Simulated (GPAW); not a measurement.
# Cost against accuracy in the optics of SiO2 (Quartz)

Settings are changed, step by step, from a base run on SiO2 (Quartz).

Program: GPAW 26.7.0. Level of theory: DFT, PBE, plane-wave PAW (GPAW data sets), scalar-relativistic, RPA, optical limit. Results are calculated unless marked as measured.

### 1. The starting structure

It takes space group P3_121 (No. 152, trigonal). The conventional cell has a = 4.916 Å, b = 4.916 Å, c = 5.409 Å, α = 90.00°, β = 90.00°, γ = 120.00°. Si has 4 O at 1.61 Å nearest. O has 2 Si at 1.61 Å nearest. Farther neighbours and most contacts between anions are not listed.

### 2. Ground state

First the ground state: is it a metal or has it a gap?

This step: DFT, PBE, plane-wave PAW (GPAW data sets), scalar-relativistic, ground state (GPAW 26.7.0).

The input, gs.py:

```python
from ase import Atoms
from ase.dft.bandgap import bandgap
from gpaw import GPAW, PW, FermiDirac

atoms = Atoms(['Si', 'Si', 'Si', 'O', 'O', 'O', 'O', 'O', 'O'],
              cell=[[4.915800000000, 0.000000000000, 0.000000000000],
                    [-2.457900000000, 4.257207679900, 0.000000000000],
                    [0.000000000000, 0.000000000000, 5.409100000000]],
              scaled_positions=[[0.469700000000, 0.469700000000, 0.000000000000],
                                [0.000000000000, 0.530300000000, 0.666666666700],
                                [0.530300000000, 0.000000000000, 0.333333333300],
                                [0.853800000000, 0.268000000000, 0.452333333300],
                                [0.732000000000, 0.585800000000, 0.785666666700],
                                [0.414200000000, 0.146200000000, 0.119000000000],
                                [0.268000000000, 0.853800000000, 0.547666666700],
                                [0.585800000000, 0.732000000000, 0.214333333300],
                                [0.146200000000, 0.414200000000, 0.881000000000]],
              pbc=[True, True, True])
atoms.calc = GPAW(mode=PW(550), xc='PBE', kpts={'size': (6, 6, 5), 'gamma': True},
                  occupations=FermiDirac(0.05), maxiter=150, txt='gs.txt')
print('energy (eV)', atoms.get_potential_energy())
print('Fermi level (eV)', atoms.calc.get_fermi_level())
print('valence electrons', atoms.calc.get_number_of_electrons())
print('gap (eV)', bandgap(atoms.calc, output=None)[0])
print('direct gap (eV)', bandgap(atoms.calc, direct=True, output=None)[0])
atoms.calc.write('gs.gpw')
```

Run with:

```
> OMP_NUM_THREADS=1 python gs.py
```

Numbers of over 12 decimals in the logs are rounded to 6 here.

Log:

```text
__  _  _
 | _ |_)|_||  |
 |__||  | ||/\| - 26.7.0

Versions:
  Python: 3.12.14
  ASE:    3.29.0
  Numpy:  2.5.5
  Scipy:  1.18.1
  Libxc:  7.0.0

Input parameters:
  mode=PW(ecut=550.0),
  kpts=MonkhorstPack(size=(6, 6, 5), gamma=True),
  maxiter=150,
  occupations=Occupations(name='fermi-dirac', width=0.05, fixmagmom=False),
  xc=XC(name='PBE')

Diagonalizing LCAO Hamiltonian
Converting LCAO to pw mode

[...]
|         31 |        13.644 |     0.000 |
|         32 |        14.525 |     0.000 |

Gap: 6.017 eV
Transition (v -> c):
  (s=0, k=36, n=23, [0.33, 0.33, 0.00]) -> (s=0, k=0, n=24, [0.00, 0.00, 0.00])
Direct/indirect transitions are different
Direct gap: 6.335 eV
Transition at: (s=0, k=0, n=23, [0.00, 0.00, 0.00])

--- standard output ---
energy (eV) -70.347769
Fermi level (eV) 2.684030
valence electrons 48.0
gap (eV) 6.017440
direct gap (eV) 6.334988
[key lines of the parts left out:]
Converged in 9 steps
Free energy:     -70.347769
dipole moment: (-5.236224, -9.069405, -11.523556)  # |e|*Ang
```

Run time: 1.8 min. Hardware: 1 thread of Arm Neoverse V1, shared host; peak memory 0.31 GiB.

Read-outs, printed or worked out from the files:

```
energy                 : -70.3478 eV
Fermi energy           : 2.684 eV
gap on the k-mesh      : 6.017 eV
direct gap on the mesh : 6.335 eV
electrons              : 48
```

There is a gap, 6.02 eV on this mesh (points off the mesh can give less), so no carriers' term is needed.

### 3. Bands for the response

At the fixed density, many empty bands are solved on the mesh of the response, since the spectrum sums over them.

This step: DFT, PBE, plane-wave PAW (GPAW data sets), scalar-relativistic, bands at fixed density (GPAW 26.7.0).

The input, nscf.py:

```python
from ase.dft.bandgap import bandgap
from gpaw import GPAW, FermiDirac

calc = GPAW('gs.gpw').fixed_density(kpts={'size': (6, 6, 5), 'gamma': True}, nbands=72, convergence={'bands': 66},
                                    occupations=FermiDirac(0.001), txt='nscf.txt')
print('gap (eV)', bandgap(calc, output=None)[0])
print('direct gap (eV)', bandgap(calc, direct=True, output=None)[0])
print('top band over the Fermi level (eV)', min(calc.get_eigenvalues(kpt=k)[65] for k in range(len(calc.get_ibz_k_points()))) - calc.get_fermi_level())
calc.write('full.gpw', mode='all')
```

Run with:

```
> OMP_NUM_THREADS=1 python nscf.py
```

Log:

```text
Diagonalizing LCAO Hamiltonian
Converting LCAO to pw mode
convergence criteria:
- Maximum integral of absolute [eigenst]ate change: 4e-08 eV^2 / valence electron
maximum number of iterations: 150

SCF iterations
|iter     |      energy | eigst |  dens |
|iter:   1||             | +3.31 |       |
|iter:   2||             | +2.13 |       |
|iter:   3||             | +1.09 |       |
[...]
|iter:  18||             | -6.66 |       |
|iter:  19||             | -7.07 |       |
|iter:  20||             | -7.41c|       |
SCF steps: 20
  __  _  _
 | _ |_)|_||  |
 |__||  | ||/\| - 26.7.0

Versions:
  Python: 3.12.14
  ASE:    3.29.0
  Numpy:  2.5.5
  Scipy:  1.18.1
  Libxc:  7.0.0

Input parameters:
  mode=PW(ecut=550.0),
  convergence={'bands': 66},
  gpts=array([27, 27, 30]),
  kpts=MonkhorstPack(size=(6, 6, 5), gamma=True),
  maxiter=150,
  nbands=72,
  occupations=Occupations(name='fermi-dirac', width=0.001, fixmagmom=False),
  parallel={},
  xc=XC(name='PBE')

--- standard output ---
gap (eV) 6.017440
direct gap (eV) 6.334988
top band over the Fermi level (eV) 26.298507
```

Elapsed: 8.4 min, on 1 thread; peak memory 0.46 GiB.

### 4. Dielectric function, RPA

Local fields let the induced charge screen the field inside the cell, which as a rule lowers ε, most along directions where the density is uneven.

This step: DFT, PBE, plane-wave PAW (GPAW data sets), scalar-relativistic, RPA, optical limit (GPAW 26.7.0).

The input, df.py:

```python
from gpaw.response.df import DielectricFunction

df = DielectricFunction('full.gpw', frequencies={'type': 'nonlinear', 'domega0': 0.03, 'omega2': 8},
                        ecut=50,
                        eta=0.12,
                        nbands=66,
                        txt='df.txt')
for direction in ['x', 'z']:
    df.get_dielectric_function(xc='RPA', direction=direction, filename=f'df_{direction}.csv')
```

Run with:

```
> OMP_NUM_THREADS=1 python df.py
```

Log:

```text
Using integrator: PointIntegrator
NonLinearFrequencyDescriptor(from 0.000 to 48.709 eV, 462 points)
Nonperiodic BCs:  [False False False]
Using integrator: PointIntegrator
NonLinearFrequencyDescriptor(from 0.000 to 48.709 eV, 462 points)
Nonperiodic BCs:  [False False False]

Calculating chi0 body with:
    Ground state adapter containing:
    Number of spins: 1
    Number of kpoints: 180
    Number of irreducible kpoints: 55
    Number of completely occupied states: 24
    Number of partially occupied states: 24

    Linear response parametrization:
    q_c: [0.0, 0.0, 0.0]
[...]
Calculating chi0 optical extensions with:
    Ground state adapter containing:
    Number of spins: 1
    Number of kpoints: 180
    Number of irreducible kpoints: 55
    Number of completely occupied states: 24
    Number of partially occupied states: 24

    Linear response parametrization:
    Number of frequency points: 462
    Planewave cutoff: 50.0
    Number of bands: 66
    Number of planewaves: 85
    Broadening (eta): 0.12
Integrating chi0 head and wings.

Symmetries of q_c:
    Direct symmetries (Uq -> q): 2
    Indirect symmetries (TUq -> q): 2
In total 4 allowed symmetries.

55 groups of equivalent kpoints. 69.444444% reduction.

Integral kind: spectral function wings
```

The job ended after 57 s (1 thread; peak memory 0.39 GiB).

Numbers from this step:

* electronic dielectric constant ε∞, mean over x, y and z (by symmetry where fewer were run): 2.319

Sum at mesh points, not converged in k; values under the direct gap are tails of Lorentzian lines. The Im ε by photon energy; read off at these points:

```tsv
photon energy (eV)	E ∥ x	E ∥ z
0.00	0	0
0.50	9.7e-4	0.00101
1.00	0.00197	0.00205
1.50	0.00301	0.00315
2.00	0.00414	0.00433
2.50	0.00539	0.00564
3.00	0.00681	0.00712
3.50	0.00846	0.00886
4.00	0.0104	0.0110
4.50	0.0129	0.0136
5.00	0.0161	0.0170
5.50	0.0205	0.0216
6.00	0.0272	0.0285
6.50	0.0406	0.0405
7.00	0.0714	0.0689
7.50	0.243	0.241
8.00	0.600	0.760
8.50	0.695	0.703
9.00	1.28	1.61
9.50	1.95	2.55
9.68	2.23	3.07
10.00	2.71	2.81
10.50	2.95	2.33
11.00	2.37	2.27
11.50	1.95	1.78
12.00	1.80	2.07
12.50	1.89	1.77
13.00	1.89	2.06
13.50	1.86	1.80
```

The Im ε (E ∥ x) has its highest peak at 10.4 eV. 

### 5. Scissors of 0.25 eV

A scissors shift moves all empty bands up rigidly, as a cheap stand-in for the quasiparticle correction.

df.py, as its differences from that of step 4:

```diff
@@ -6,2 +6,3 @@
                         nbands=66,
+                        eshift=0.25,
                         txt='df.txt')
```

Run with:

```
> OMP_NUM_THREADS=1 python df.py
```

Log:

```text
Using integrator: PointIntegrator
NonLinearFrequencyDescriptor(from 0.000 to 48.709 eV, 462 points)
Nonperiodic BCs:  [False False False]
Using integrator: PointIntegrator
NonLinearFrequencyDescriptor(from 0.000 to 48.709 eV, 462 points)
Nonperiodic BCs:  [False False False]

Calculating chi0 body with:
    Ground state adapter containing:
    Number of spins: 1
    Number of kpoints: 180
    Number of irreducible kpoints: 55
    Number of completely occupied states: 24
    Number of partially occupied states: 24

    Linear response parametrization:
    q_c: [0.0, 0.0, 0.0]
[...]
Calculating chi0 optical extensions with:
    Ground state adapter containing:
    Number of spins: 1
    Number of kpoints: 180
    Number of irreducible kpoints: 55
    Number of completely occupied states: 24
    Number of partially occupied states: 24

    Linear response parametrization:
    Number of frequency points: 462
    Planewave cutoff: 50.0
    Number of bands: 66
    Number of planewaves: 85
    Broadening (eta): 0.12
Integrating chi0 head and wings.

Symmetries of q_c:
    Direct symmetries (Uq -> q): 2
    Indirect symmetries (TUq -> q): 2
In total 4 allowed symmetries.

55 groups of equivalent kpoints. 69.444444% reduction.

Integral kind: spectral function wings
```

It took 57 s on 1 thread; peak memory 0.39 GiB.

Read-outs, printed or worked out from the files:

```
electronic dielectric constant ε∞, mean over x, y and z (by symmetry where fewer were run) : 2.296
```

The runs together, line E ∥ x. The Im ε, E ∥ x by photon energy; read off at these points:

```tsv
photon energy (eV)	base run	scissors of 0.25 eV
0.00	0	0
0.50	9.7e-4	9.1e-4
1.00	0.00197	0.00184
1.50	0.00301	0.00282
2.00	0.00414	0.00387
2.50	0.00539	0.00502
3.00	0.00681	0.00632
3.50	0.00846	0.00782
4.00	0.0104	0.00960
4.50	0.0129	0.0118
5.00	0.0161	0.0146
5.50	0.0205	0.0183
6.00	0.0272	0.0236
6.50	0.0406	0.0328
7.00	0.0714	0.0545
7.50	0.243	0.106
8.00	0.600	0.316
8.50	0.695	0.857
9.00	1.28	0.916
9.50	1.95	1.68
10.00	2.71	2.25
10.50	2.95	2.84
10.66	2.74	3.04
11.00	2.37	2.63
11.50	1.95	2.08
12.00	1.80	1.81
12.50	1.89	1.88
13.00	1.89	1.94
13.50	1.86	1.85
```

ε∞ goes from 2.32 to 2.30, at about the same cost with the bands' step included (this step alone took 57 s, against 57 s).

The Im ε, E ∥ x (base run) has its highest peak at 10.4 eV. 

### 6. Scissors of 0.5 eV

The gap is opened by hand; the transitions move up and the static response falls.

df.py, as its differences from that of step 5:

```diff
@@ -6,3 +6,3 @@
                         nbands=66,
-                        eshift=0.25,
+                        eshift=0.5,
                         txt='df.txt')
```

Run with:

```
> OMP_NUM_THREADS=1 python df.py
```

Log:

```text
Using integrator: PointIntegrator
NonLinearFrequencyDescriptor(from 0.000 to 48.709 eV, 462 points)
Nonperiodic BCs:  [False False False]
Using integrator: PointIntegrator
NonLinearFrequencyDescriptor(from 0.000 to 48.709 eV, 462 points)
Nonperiodic BCs:  [False False False]

Calculating chi0 body with:
    Ground state adapter containing:
    Number of spins: 1
    Number of kpoints: 180
    Number of irreducible kpoints: 55
    Number of completely occupied states: 24
    Number of partially occupied states: 24

    Linear response parametrization:
    q_c: [0.0, 0.0, 0.0]
[...]
Calculating chi0 optical extensions with:
    Ground state adapter containing:
    Number of spins: 1
    Number of kpoints: 180
    Number of irreducible kpoints: 55
    Number of completely occupied states: 24
    Number of partially occupied states: 24

    Linear response parametrization:
    Number of frequency points: 462
    Planewave cutoff: 50.0
    Number of bands: 66
    Number of planewaves: 85
    Broadening (eta): 0.12
Integrating chi0 head and wings.

Symmetries of q_c:
    Direct symmetries (Uq -> q): 2
    Indirect symmetries (TUq -> q): 2
In total 4 allowed symmetries.

55 groups of equivalent kpoints. 69.444444% reduction.

Integral kind: spectral function wings
```

Elapsed: 57 s, on 1 thread; peak memory 0.39 GiB.

Read-outs, printed or worked out from the files:

- electronic dielectric constant ε∞, mean over x, y and z (by symmetry where fewer were run): 2.273

The runs together, line E ∥ x. Table of Im ε, E ∥ x by photon energy; read off at these points:

```tsv
photon energy (eV)	base run	scissors of 0.5 eV
0.00	0	0
0.50	9.7e-4	8.5e-4
1.00	0.00197	0.00173
1.50	0.00301	0.00264
2.00	0.00414	0.00362
2.50	0.00539	0.00468
3.00	0.00681	0.00588
3.50	0.00846	0.00725
4.00	0.0104	0.00886
4.50	0.0129	0.0108
5.00	0.0161	0.0133
5.50	0.0205	0.0164
6.00	0.0272	0.0208
6.50	0.0406	0.0275
7.00	0.0714	0.0409
7.50	0.243	0.0716
8.00	0.600	0.242
8.50	0.695	0.599
9.00	1.28	0.697
9.50	1.95	1.27
10.00	2.71	1.95
10.50	2.95	2.71
10.88	2.51	3.01
11.00	2.37	2.95
11.50	1.95	2.38
12.00	1.80	1.96
12.50	1.89	1.80
13.00	1.89	1.89
13.50	1.86	1.89
```

ε∞ goes from 2.32 to 2.27, at about the same cost with the bands' step included (this step alone took 57 s, against 57 s).

The Im ε, E ∥ x (base run) has its highest peak at 10.4 eV. 

### 7. Scissors of 0.75 eV

df.py, as its differences from that of step 6:

```diff
@@ -6,3 +6,3 @@
                         nbands=66,
-                        eshift=0.5,
+                        eshift=0.75,
                         txt='df.txt')
```

Run with:

```
> OMP_NUM_THREADS=1 python df.py
```

Log:

```text
Using integrator: PointIntegrator
NonLinearFrequencyDescriptor(from 0.000 to 48.709 eV, 462 points)
Nonperiodic BCs:  [False False False]
Using integrator: PointIntegrator
NonLinearFrequencyDescriptor(from 0.000 to 48.709 eV, 462 points)
Nonperiodic BCs:  [False False False]

Calculating chi0 body with:
    Ground state adapter containing:
    Number of spins: 1
    Number of kpoints: 180
    Number of irreducible kpoints: 55
    Number of completely occupied states: 24
    Number of partially occupied states: 24

    Linear response parametrization:
    q_c: [0.0, 0.0, 0.0]
[...]
Calculating chi0 optical extensions with:
    Ground state adapter containing:
    Number of spins: 1
    Number of kpoints: 180
    Number of irreducible kpoints: 55
    Number of completely occupied states: 24
    Number of partially occupied states: 24

    Linear response parametrization:
    Number of frequency points: 462
    Planewave cutoff: 50.0
    Number of bands: 66
    Number of planewaves: 85
    Broadening (eta): 0.12
Integrating chi0 head and wings.

Symmetries of q_c:
    Direct symmetries (Uq -> q): 2
    Indirect symmetries (TUq -> q): 2
In total 4 allowed symmetries.

55 groups of equivalent kpoints. 69.444444% reduction.

Integral kind: spectral function wings
```

Wall time 57 s (1 thread); peak memory 0.39 GiB.

Numbers from this step:

| Item | Value |
| --- | --- |
| electronic dielectric constant ε∞, mean over x, y and z (by symmetry where fewer were run) | 2.251 |

The runs together, line E ∥ x. The Im ε, E ∥ x by photon energy; read off at these points:

```tsv
photon energy (eV)	base run	scissors of 0.75 eV
0.00	0	0
0.50	9.7e-4	8.0e-4
1.00	0.00197	0.00162
1.50	0.00301	0.00248
2.00	0.00414	0.00339
2.50	0.00539	0.00438
3.00	0.00681	0.00548
3.50	0.00846	0.00674
4.00	0.0104	0.00821
4.50	0.0129	0.00996
5.00	0.0161	0.0121
5.50	0.0205	0.0149
6.00	0.0272	0.0186
6.50	0.0406	0.0239
7.00	0.0714	0.0330
7.50	0.243	0.0547
8.00	0.600	0.107
8.50	0.695	0.316
9.00	1.28	0.855
9.50	1.95	0.914
10.00	2.71	1.68
10.50	2.95	2.25
11.00	2.37	2.84
11.18	2.11	3.04
11.50	1.95	2.63
12.00	1.80	2.09
12.50	1.89	1.82
13.00	1.89	1.88
13.50	1.86	1.94
```

ε∞ goes from 2.32 to 2.25, at about the same cost with the bands' step included (this step alone took 57 s, against 57 s).

The Im ε, E ∥ x (base run) has its highest peak at 10.4 eV. 

[end of part 1 of 2]

[Machine, clock and banner lines and Python warnings are left out of the logs.]

[Logs are printed without paths, hosts, clocks, repeated set-up lines and the standing remarks that a program may print on its own settings, such as how far it seeks lower states.]

[Hosts, paths, dates, database ids (printed as entryN), source tags and the programs' standing remarks are cut or masked in the printed files.]
